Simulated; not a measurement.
# The energy per atom of SnF2 (C2/c)

Aim: the relaxed structure and energy per atom of SnF2 (C2/c), a reference for formation energies.

Method: plane-wave PAW DFT, PBEsol; relaxation of a reference phase for chemical potentials; PAW set soft_1.

## 1. Starting point

The structure is monoclinic, space group C2/c (No. 15). Conventional cell: a = 13.087 Å, b = 4.877 Å, c = 13.734 Å, α = 90.00°, β = 108.89°, γ = 90.00°. Sn has 5 F at 2.07 to 2.44 Å nearest. Nearest to Sn lie 3 F at 2.11 to 2.18 Å. Nearest to F lie 2 Sn at 2.18 to 2.29 Å. Nearest to F lie 2 Sn at 2.11 to 2.44 Å. Nearest to F lie 2 Sn at 2.07 to 2.35 Å. F has 2 Sn at 2.12 to 2.21 Å nearest. Farther neighbours and most contacts between anions are not listed.

## 2. Reference phase

Lattice and positions are set free, within the symmetry that the program keeps.

File pbesol/input.yaml:

```yaml
crystal:
  lattice:
    - [6.5436825, -2.438314, 0.0]
    - [6.5436825, 2.438314, 0.0]
    - [-4.4475199, 0.0, 12.994201]
  atoms:
    - { symbol: Sn, position: [0.58556722, 0.64613507, 0.1857704] }
    - { symbol: Sn, position: [0.35386493, 0.41443278, 0.3142296] }
    - { symbol: Sn, position: [0.41443278, 0.35386493, 0.8142296] }
    - { symbol: Sn, position: [0.64613507, 0.58556722, 0.6857704] }
    - { symbol: Sn, position: [0.86904833, 0.87397553, 0.05768124] }
    - { symbol: Sn, position: [0.12602447, 0.13095167, 0.44231876] }
    - { symbol: Sn, position: [0.13095167, 0.12602447, 0.94231876] }
    - { symbol: Sn, position: [0.87397553, 0.86904833, 0.55768124] }
    - { symbol: F, position: [0.79655523, 0.13948304, 0.41716628] }
    - { symbol: F, position: [0.86051696, 0.20344477, 0.08283372] }
    - { symbol: F, position: [0.20344477, 0.86051696, 0.58283372] }
    - { symbol: F, position: [0.13948304, 0.79655523, 0.91716628] }
    - { symbol: F, position: [0.51770624, 0.83575409, 0.04214503] }
    - { symbol: F, position: [0.16424591, 0.48229376, 0.45785497] }
    - { symbol: F, position: [0.48229376, 0.16424591, 0.95785497] }
    - { symbol: F, position: [0.83575409, 0.51770624, 0.54214503] }
    - { symbol: F, position: [0.02380289, 0.49077652, 0.80613445] }
    - { symbol: F, position: [0.50922348, 0.97619711, 0.69386555] }
    - { symbol: F, position: [0.97619711, 0.50922348, 0.19386555] }
    - { symbol: F, position: [0.49077652, 0.02380289, 0.30613445] }
    - { symbol: F, position: [0.16746404, 0.60236858, 0.67969031] }
    - { symbol: F, position: [0.39763142, 0.83253596, 0.82030969] }
    - { symbol: F, position: [0.83253596, 0.39763142, 0.32030969] }
    - { symbol: F, position: [0.60236858, 0.16746404, 0.17969031] }
basis:
  ecutwfc: 420
  xc_grid: 2
hamiltonian:
  xc: pbesol
  pseudopotentials: { kind: paw, paw: { folder: soft_1 }, xc_functional: pbe }
kpoints:
  mp_grid: { grid: [6, 6, 2] }
scf:
  occupations: { method: fermi_dirac, width: 0.01 }
  max_iter: 150
output:
  forces: true
  stress: true
relax:
  f_tol: 0.01
  max_steps: 60
  cell: {}
checkpoint:
  write: "../pbesol.run"
  compress: false
  write_wavefunctions: false
  write_every: 100000
```

Command:

```console
dft run input.yaml --threads 4 --pin off --max-ram 6594MiB --backend cpu --events-out ev --progress --plain --runs-dir out
```

Numbers of over 12 decimals in the logs are rounded to 6 here.

The program printed:

```text
[... repeated set-up lines and file paths are left out, and long positions are rounded to six places ...]
Engine: dft, x86_64-unknown-linux-gnu
Pseudopotentials: kind: paw
Pseudopotential: Sn, paw, valence charge 14, recommended cutoff 420 eV (normal), soft_1/Sn.paw
Pseudopotential: F, paw, valence charge 7, recommended cutoff 420 eV (normal), soft_1/F.paw
Functional definition: PBEsol
  exchange = pbesol_x
  correlation = pbesol_c
Crystal: 24 atoms, lattice volume = 414.659 Å³
Basis set: ecut = 420 eV, 8103 PW (Γ), exchange–correlation on 96×96×192 points (8 copies of the dense FFT grid, shifted against one another)
Bands: 136, of which v1, the nominal top of the filled ones, is band 112 counted from 1 (111 counted from 0)
Symmetry: 4 space group operations
Space group: C2/c (ITA 15), of the structure as read, at distance tolerance 7.5e-5 Å
k-points: 26 of 72
Non-local potential: Sn, projectors of the file, l = 0: 2, l = 1: 2, l = 2: 2, l = 3: 1
Non-local potential: F, projectors of the file, l = 0: 2, l = 1: 2, l = 2: 1
PAW form: soft (Blöchl's): semilocal exchange-correlation on the pseudo side does not see the compensation charge
PAW frozen core: Sn, regenerated for the run's functional, and the local potential with it (the file was generated under x = pbe(κ = 0.804, μ = 0.219515), c = pbe(β = 0.066725))
PAW frozen core: F, regenerated for the run's functional, and the local potential with it (the file was generated under x = pbe(κ = 0.804, μ = 0.219515), c = pbe(β = 0.066725))
PAW one-centre angular grid: Sn, 590 points (default); XC on 64 Gauss nodes
PAW one-centre angular grid: F, 110 points (default); XC on 64 Gauss nodes
Initial density: superposition of atomic densities (chi_scale 0.1, normalization cell, long waves kept (reshape's long-wave potential 0.30 eV rms))
Initial wavefunctions: pseudopotential atomic-orbital guess
Functional: x = pbesol(κ = 0.804, μ = 0.123457), c = pbesol(β = 0.046)
SCF iter   1: F=—  HF=-60435.683155 eV  |F-HF|=—  |Δ(HF+E_count)|=         —  Δρ=1.36e-1  dr2=7.21e1  ethr=3.10e-3  ⟨swp⟩=6.0  Hψ=13830  notcnv=0
preconditioner: auto → Resta (q_TF=auto, 2.462 Å⁻¹)  ε∞=3.2  [insulator: Δε(μ)=2.705 eV  Ē_g=18.230 eV  σ=0.010 eV  W_gap=1.00  n_scr=102 (ndim 8)  ℏωp=27.3 eV  f_vac=0.040  D(μ)=0.00/eV (n_scr^D=0)  ε∞_Penn≈3.2]
SCF iter   2: F=—  HF=-60417.544520 eV  |F-HF|=—  |Δ(HF+E_count)|=    1.81e1  Δρ=5.59e-2  dr2=8.60e0  ethr=3.10e-3  ⟨swp⟩=4.7  Hψ=8275  notcnv=0  defer=485
SCF iter   3: F=—  HF=-60415.469024 eV  |F-HF|=—  |Δ(HF+E_count)|=    2.08e0  Δρ=1.68e-2  dr2=1.75e0  ethr=3.10e-3  ⟨swp⟩=2.0  Hψ=5484  notcnv=0  defer=485
SCF iter   4: F=—  HF=-60414.908062 eV  |F-HF|=—  |Δ(HF+E_count)|=   5.61e-1  Δρ=5.04e-3  dr2=1.43e-1  ethr=7.81e-4  ⟨swp⟩=3.4  Hψ=6672  notcnv=0  defer=485
SCF iter   5: F=—  HF=-60414.880397 eV  |F-HF|=—  |Δ(HF+E_count)|=   2.77e-2  Δρ=3.58e-3  dr2=3.75e-2  ethr=6.40e-5  ⟨swp⟩=3.0  Hψ=7194  notcnv=0  defer=485
SCF iter   6: F=—  HF=-60414.874246 eV  |F-HF|=—  |Δ(HF+E_count)|=   6.15e-3  Δρ=7.83e-4  dr2=2.39e-3  ethr=1.68e-5  ⟨swp⟩=2.5  Hψ=6115  notcnv=0  defer=485
SCF iter   7: F=—  HF=-60414.875999 eV  |F-HF|=—  |Δ(HF+E_count)|=   1.75e-3  Δρ=2.28e-4  dr2=2.62e-4  ethr=1.07e-6  ⟨swp⟩=2.0  Hψ=5016  notcnv=0  defer=485
SCF iter   8: F=—  HF=-60414.876310 eV  |F-HF|=—  |Δ(HF+E_count)|=   3.11e-4  Δρ=1.18e-4  dr2=4.14e-5  ethr=1.17e-7  ⟨swp⟩=2.0  Hψ=4507  notcnv=0  defer=485
SCF iter   9: F=—  HF=-60414.876175 eV  |F-HF|=—  |Δ(HF+E_count)|=   1.34e-4  Δρ=6.86e-5  dr2=1.28e-5  ethr=1.85e-8  ⟨swp⟩=2.0  Hψ=5963  notcnv=0  defer=485
SCF iter  10: F=—  HF=-60414.876177 eV  |F-HF|=—  |Δ(HF+E_count)|=   1.86e-6  Δρ=1.84e-5  dr2=1.18e-6  ethr=5.73e-9  ⟨swp⟩=2.0  Hψ=4384  notcnv=0  defer=485
SCF iter  11: F=—  HF=-60414.876178 eV  |F-HF|=—  |Δ(HF+E_count)|=   1.03e-6  Δρ=9.07e-6  dr2=2.38e-7  ethr=5.27e-10  ⟨swp⟩=2.0  Hψ=5678  notcnv=0  defer=485
SCF iter  12: F=-60414.876178 eV  HF=-60414.876178 eV  |F-HF|=1.06e-8  |Δ(HF+E_count)|=   4.83e-8  Δρ=1.99e-6  dr2=1.46e-8  ethr=4.46e-11  ⟨swp⟩=5.0  Hψ=11738  notcnv=0
SCF 1 converged in 12 iterations: F = -60414.876178 eV  dr2 = 1.46e-8
  greatest PAW one-centre occupation: 0.994 electrons in one spin orbital (limit 2), on the Sn atom at site 2 (counted from 0), in its partial waves of l = 2
relax step   1: F+E_penalty+E_count = -60414.87617829 eV  Δ(F+E_penalty+E_count) = +0.000e0 eV  max|allowed force component| = 9.856e-2 eV/Å  Δτ_max = 0.0000 Å  P = +0.036 GPa  Ω = 414.659 Å³  (12 SCF iters, dr2 threshold 1.00e-7 eV, accepted)
[... the SCF cycles and remarks between the steps are left out from here to the last step ...]
relax step   2: F+E_penalty+E_count = -60414.88862270 eV  Δ(F+E_penalty+E_count) = -1.244e-2 eV  max|allowed force component| = 9.872e-2 eV/Å  Δτ_max = 0.0416 Å  P = +0.284 GPa  Ω = 419.230 Å³  energy of the carried Pulay correction = -8.271e-3 eV  (8 SCF iters, dr2 threshold 6.07e-7 eV, accepted)
relax step   3: F+E_penalty+E_count = -60414.89498896 eV  Δ(F+E_penalty+E_count) = -6.366e-3 eV  max|allowed force component| = 3.940e-2 eV/Å  Δτ_max = 0.0145 Å  P = +0.121 GPa  Ω = 418.738 Å³  energy of the carried Pulay correction = -7.385e-3 eV  (6 SCF iters, dr2 threshold 6.09e-7 eV, accepted)
relax step   4: F+E_penalty+E_count = -60414.89593732 eV  Δ(F+E_penalty+E_count) = -9.484e-4 eV  max|allowed force component| = 4.123e-2 eV/Å  Δτ_max = 0.0618 Å  P = -0.235 GPa  Ω = 421.189 Å³  energy of the carried Pulay correction = -1.179e-2 eV  (8 SCF iters, dr2 threshold 9.70e-8 eV, accepted)
relax step   5: F+E_penalty+E_count = -60414.90386933 eV  Δ(F+E_penalty+E_count) = -7.932e-3 eV  max|allowed force component| = 1.871e-2 eV/Å  Δτ_max = 0.0116 Å  P = -0.093 GPa  Ω = 418.635 Å³  energy of the carried Pulay correction = -7.200e-3 eV  (7 SCF iters, dr2 threshold 2.05e-7 eV, accepted)
relax step   6: F+E_penalty+E_count = -60414.90708122 eV  Δ(F+E_penalty+E_count) = -3.212e-3 eV  max|allowed force component| = 7.716e-3 eV/Å  Δτ_max = 0.0215 Å  P = -0.013 GPa  Ω = 417.721 Å³  energy of the carried Pulay correction = -5.549e-3 eV  (7 SCF iters, dr2 threshold 4.64e-8 eV, accepted)
relax step   7: F+E_penalty+E_count = -60414.91622630 eV  Δ(F+E_penalty+E_count) = -9.145e-3 eV  max|allowed force component| = 7.456e-3 eV/Å  Δτ_max = 0.0000 Å  P = +0.030 GPa  Ω = 417.721 Å³  stress off target by 8.98e-2 GPa  SCF on the basis re-selected at this cell (its energy is not comparable with the rows above)  (6 SCF iters)
relax step   8: F+E_penalty+E_count = -60414.91600039 eV  Δ(F+E_penalty+E_count) = +2.259e-4 eV  max|allowed force component| = 1.410e-2 eV/Å  Δτ_max = 0.0177 Å  P = +0.011 GPa  Ω = 418.486 Å³  energy of the carried Pulay correction = -1.334e-3 eV  (8 SCF iters, dr2 threshold 2.02e-8 eV, accepted)
relax step   9: F+E_penalty+E_count = -60414.91599096 eV  Δ(F+E_penalty+E_count) = +9.426e-6 eV  max|allowed force component| = 1.094e-2 eV/Å  Δτ_max = 0.0112 Å  P = +0.005 GPa  Ω = 418.619 Å³  energy of the carried Pulay correction = -1.569e-3 eV  (8 SCF iters, dr2 threshold 1.24e-8 eV, accepted)
relax step  10: F+E_penalty+E_count = -60414.91579097 eV  Δ(F+E_penalty+E_count) = +2.000e-4 eV  max|allowed force component| = 4.799e-3 eV/Å  Δτ_max = 0.0042 Å  P = -0.010 GPa  Ω = 418.759 Å³  energy of the carried Pulay correction = -1.833e-3 eV  (8 SCF iters, dr2 threshold 7.48e-9 eV, accepted)
iter 1 solved again at ethr=5.98e-8 eV; its pass at ethr=3.10e-3 eV (dr2=1.34e-4 eV) is discarded
SCF iter   1: F=—  HF=-60414.917869 eV  |F-HF|=—  |Δ(HF+E_count)|=         —  Δρ=4.61e-5  dr2=8.94e-7  ethr=5.98e-8  ⟨swp⟩=4.0  Hψ=25598  notcnv=0
SCF iter   2: F=—  HF=-60414.917865 eV  |F-HF|=—  |Δ(HF+E_count)|=   4.34e-6  Δρ=2.28e-5  dr2=2.43e-7  ethr=3.99e-10  ⟨swp⟩=2.0  Hψ=4992  notcnv=0
SCF iter   3: F=—  HF=-60414.917876 eV  |F-HF|=—  |Δ(HF+E_count)|=   1.07e-5  Δρ=6.77e-6  dr2=5.85e-8  ethr=1.09e-10  ⟨swp⟩=2.3  Hψ=5990  notcnv=0
SCF iter   4: F=—  HF=-60414.917876 eV  |F-HF|=—  |Δ(HF+E_count)|=   3.60e-7  Δρ=5.28e-7  dr2=3.68e-10  ethr=2.61e-11  ⟨swp⟩=2.0  Hψ=6283  notcnv=0
SCF iter   5: F=-60414.917876 eV  HF=-60414.917876 eV  |F-HF|=1.38e-10  |Δ(HF+E_count)|=  5.82e-10  Δρ=2.72e-7  dr2=1.90e-10  ethr=1.00e-12  ⟨swp⟩=4.2  Hψ=10927  notcnv=0
SCF 11 converged in 5 iterations: F = -60414.917876 eV  dr2 = 1.90e-10
relax step  11: F+E_penalty+E_count = -60414.91787605 eV  Δ(F+E_penalty+E_count) = -2.085e-3 eV  max|allowed force component| = 4.772e-3 eV/Å  Δτ_max = 0.0000 Å  P = -0.007 GPa  Ω = 418.759 Å³  stress off target by 3.46e-2 GPa  SCF on the basis re-selected at this cell (its energy is not comparable with the rows above)  (5 SCF iters)
basis re-selected at this cell: Δ(F+E_penalty+E_count) = -2.085e-3 eV, ΔP = +0.004 GPa vs the last step (what re-selecting the basis moved, of the pressure what is left beyond the Pulay correction that the steps carried, after the strain that the cell walked [...]
SCF converged after 5 iterations
Free energy (F): -60414.917876 eV
Harris-Foulkes:  -60414.917876 eV  (|F-HF|=1.38e-10)
Internal energy: -60414.917876 eV  (E = F + TS)
E sigma→0 (E₀):  -60414.917876 eV
Fermi energy:    6.530381 eV
--- Per-component energies (eV) ---
  E_band       = -1652.436092
  E_kinetic    = 4480.540931
  E_local      = -19891.978433  (includes V_loc(G=0)·N_el)
  E_nonlocal   = 2576.057680
  E_hartree    = 8555.449193
  E_xc         = -2206.570152
  E_vxc        = -2201.320497  (∫ρ·V_xc dr)
  E_paw        = -37522.249252  (= ΣΔE_a)
  E_vpaw       = -3726.648034  (= ΣTr[D̂ρ^β])
  E_aug_tail   = 0.013400  (compensation charges beyond the density's cutoff)
  E_ewald      = -16409.139042
  E_core_change = 2.957799  (= ΣΔE_core)
  E_smearing   = -0.000000  (= −TS)
  E_closure    = 0.000000  (closes the sum)
  Σ components = -60414.917876   (vs F -60414.917876, Δ=0.00e0)
--- Forces (eV/Å), atoms counted from 1 ---
  atom   1  Sn     0.00477152    -0.00179525     0.00246223
  atom   2  Sn    -0.00477152    -0.00179525    -0.00246223
  atom   3  Sn    -0.00477152     0.00179525    -0.00246223
  atom   4  Sn     0.00477152     0.00179525     0.00246223
  atom   5  Sn    -0.00100671     0.00087391     0.00099937
  atom   6  Sn     0.00100671     0.00087391    -0.00099937
  atom   7  Sn     0.00100671    -0.00087391    -0.00099937
  atom   8  Sn    -0.00100671    -0.00087391     0.00099937
  atom   9  F      0.00135265    -0.00004576     0.00069409
  atom  10  F     -0.00135265    -0.00004576    -0.00069409
  atom  11  F     -0.00135265     0.00004576    -0.00069409
  atom  12  F      0.00135265     0.00004576     0.00069409
  atom  13  F     -0.00108782     0.00232420    -0.00022107
  atom  14  F      0.00108782     0.00232420     0.00022107
  atom  15  F      0.00108782    -0.00232420     0.00022107
  atom  16  F     -0.00108782    -0.00232420    -0.00022107
  atom  17  F     -0.00082231     0.00021568    -0.00102849
  atom  18  F      0.00082231     0.00021568     0.00102849
  atom  19  F      0.00082231    -0.00021568     0.00102849
  atom  20  F     -0.00082231    -0.00021568    -0.00102849
  atom  21  F      0.00233500     0.00014965    -0.00073496
  atom  22  F     -0.00233500     0.00014965     0.00073496
  atom  23  F     -0.00233500    -0.00014965     0.00073496
  atom  24  F      0.00233500    -0.00014965    -0.00073496
  max |Σ_I F_I| component: 1.73e-18 eV/Å
--- Stress (GPa, compression-positive) ---
       -0.034438      -0.000000      -0.002432
       -0.000000       0.015442       0.000000
       -0.002432       0.000000      -0.001343
  P = ⅓ Tr σ = -0.0068 GPa (-0.068 kbar)
--- Relaxed structure (9 steps of the walk, 9 accepted, 2 SCFs on fresh bases) ---
  F+E_penalty+E_count = -60414.91787605 eV   max|allowed force component| = 4.772e-3 eV/Å   (the final SCF, on the basis selected at the relaxed cell)
  cell:  # Å, volume = 418.7593 Å³
    - [6.415215, -2.478065, 0.017111]
    - [6.415215, 2.478065, 0.017111]
    - [-4.326226, 3.6640258490712833e-17, 13.159214]
  atoms:
    - { symbol: Sn, position: [0.595085, 0.634801, 0.184775] }
    - { symbol: Sn, position: [0.365199, 0.404915, 0.315225] }
    - { symbol: Sn, position: [0.404915, 0.365199, 0.815225] }
    - { symbol: Sn, position: [0.634801, 0.595085, 0.684775] }
    - { symbol: Sn, position: [0.862895, 0.878627, 0.058314] }
    - { symbol: Sn, position: [0.121373, 0.137105, 0.441686] }
    - { symbol: Sn, position: [0.137105, 0.121373, 0.941686] }
    - { symbol: Sn, position: [0.878627, 0.862895, 0.558314] }
    - { symbol: F, position: [0.803310, 0.120080, 0.414930] }
    - { symbol: F, position: [0.879920, 0.196690, 0.085070] }
    - { symbol: F, position: [0.196690, 0.879920, 0.585070] }
    - { symbol: F, position: [0.120080, 0.803310, 0.914930] }
    - { symbol: F, position: [0.519774, 0.827720, 0.039399] }
    - { symbol: F, position: [0.172280, 0.480226, 0.460601] }
    - { symbol: F, position: [0.480226, 0.172280, 0.960601] }
    - { symbol: F, position: [0.827720, 0.519774, 0.539399] }
    - { symbol: F, position: [0.031619, 0.464314, 0.803474] }
    - { symbol: F, position: [0.535686, 0.968381, 0.696526] }
    - { symbol: F, position: [0.968381, 0.535686, 0.196526] }
    - { symbol: F, position: [0.464314, 0.031619, 0.303474] }
    - { symbol: F, position: [0.174010, 0.598384, 0.678588] }
    - { symbol: F, position: [0.401616, 0.825990, 0.821412] }
    - { symbol: F, position: [0.825990, 0.401616, 0.321412] }
    - { symbol: F, position: [0.598384, 0.174010, 0.178588] }
```

It took 2.6 min on 4 threads of Intel Xeon Platinum 8375C at 2.90GHz (Ice Lake), shared host; peak memory 2.1 GiB.

The steps of the relaxation:

```tsv
step	energy less that of the first step (eV)	largest force component (eV/Å)	pressure (GPa)	volume (Å³)
1	0.0000	0.0986	0.04	414.66
2	-0.0124	0.0987	0.28	419.23
3	-0.0188	0.0394	0.12	418.74
4	-0.0198	0.0412	-0.23	421.19
5	-0.0277	0.0187	-0.09	418.64
6	-0.0309	0.0077	-0.01	417.72
7	-0.0400	0.0075	0.03	417.72
8	-0.0398	0.0141	0.01	418.49
9	-0.0398	0.0109	0.01	418.62
10	-0.0396	0.0048	-0.01	418.76
11*	-0.0417	0.0048	-0.01	418.76
```

Relaxation steps marked * repeat the geometry before them on a plane-wave basis chosen anew for their cell, so energy and pressure can jump there. The log counts 2 steps on a newly chosen plane-wave basis, not all of them marked here; energy and pressure can jump at such steps.

Forces are held to the 4 operations that the run works with; a distortion that breaks them can't arise in this run.

```tsv
cell as run	before	after	change
a (Å)	6.983	6.877	-1.5 %
b (Å)	6.983	6.877	-1.5 %
c (Å)	13.734	13.852	+0.9 %
α (°)	107.66	106.80	-0.8 %
β (°)	107.66	106.80	-0.8 %
γ (°)	40.87	42.24	+3.3 %
volume (Å³/atom)	17.28	17.45	+1.0 %
```

The atoms that moved most (Å, as changes of fractional coordinates times the final cell):

```tsv
atom	dx	dy	dz	length
F19	0.108	0.085	0.035	0.142
F18	0.108	-0.085	0.035	0.142
F17	-0.108	-0.085	-0.035	0.142
F20	-0.108	0.085	-0.035	0.142
F10	0.071	-0.065	0.030	0.101
F9	-0.071	-0.065	-0.030	0.101
F12	-0.071	0.065	-0.030	0.101
F11	0.071	0.065	0.030	0.101
```

The relaxed structure:

```
Sn F
1.0
     6.41521   -2.47806    0.01711
     6.41521    2.47806    0.01711
    -4.32623    0.00000   13.15921
Sn F
8 16
Direct
  0.59508 0.63480 0.18477
  0.36520 0.40492 0.31523
  0.40492 0.36520 0.81523
  0.63480 0.59508 0.68477
  0.86289 0.87863 0.05831
  0.12137 0.13711 0.44169
  0.13711 0.12137 0.94169
  0.87863 0.86289 0.55831
  0.80331 0.12008 0.41493
  0.87992 0.19669 0.08507
  0.19669 0.87992 0.58507
  0.12008 0.80331 0.91493
  0.51977 0.82772 0.03940
  0.17228 0.48023 0.46060
  0.48023 0.17228 0.96060
  0.82772 0.51977 0.53940
  0.03162 0.46431 0.80347
  0.53569 0.96838 0.69653
  0.96838 0.53569 0.19653
  0.46431 0.03162 0.30347
  0.17401 0.59838 0.67859
  0.40162 0.82599 0.82141
  0.82599 0.40162 0.32141
  0.59838 0.17401 0.17859
```

This step gave:

```
energy per atom on the program's zero : -2517.2882 eV
```

The relaxation ends with a largest force component of 0.0048 eV/Å and a pressure of -0.01 GPa.

## 3. Results

| Quantity | Value |
| --- | --- |
| formation energy from Sn (alpha-Sn (diamond)) and F (F2 molecule) | -2.247 eV/atom |
| volume per atom, start and end | 17.28 and 17.45 Å³ |
| cell vectors at the end, lengths | 6.877, 6.877, 13.852 Å |

The cell grew by 1.0 % in volume. First to last step the energy falls by 0.042 eV, across changes of basis; the largest move, 0.14 Å, is that of F19 and 3 other atoms alike. The energy per atom is on the program's own zero and has a meaning only in differences between runs alike.

[Logs are printed without paths, hosts, clocks, repeated set-up lines and the standing remarks that a program may print on its own settings, such as how far it seeks lower states.]

[Elemental Th, Pa, Ac and Ra were run at their measured lattice, without relaxation.]

[Hosts, paths, dates, database ids (printed as entryN), source tags and the programs' standing remarks are cut or masked in the printed files.]
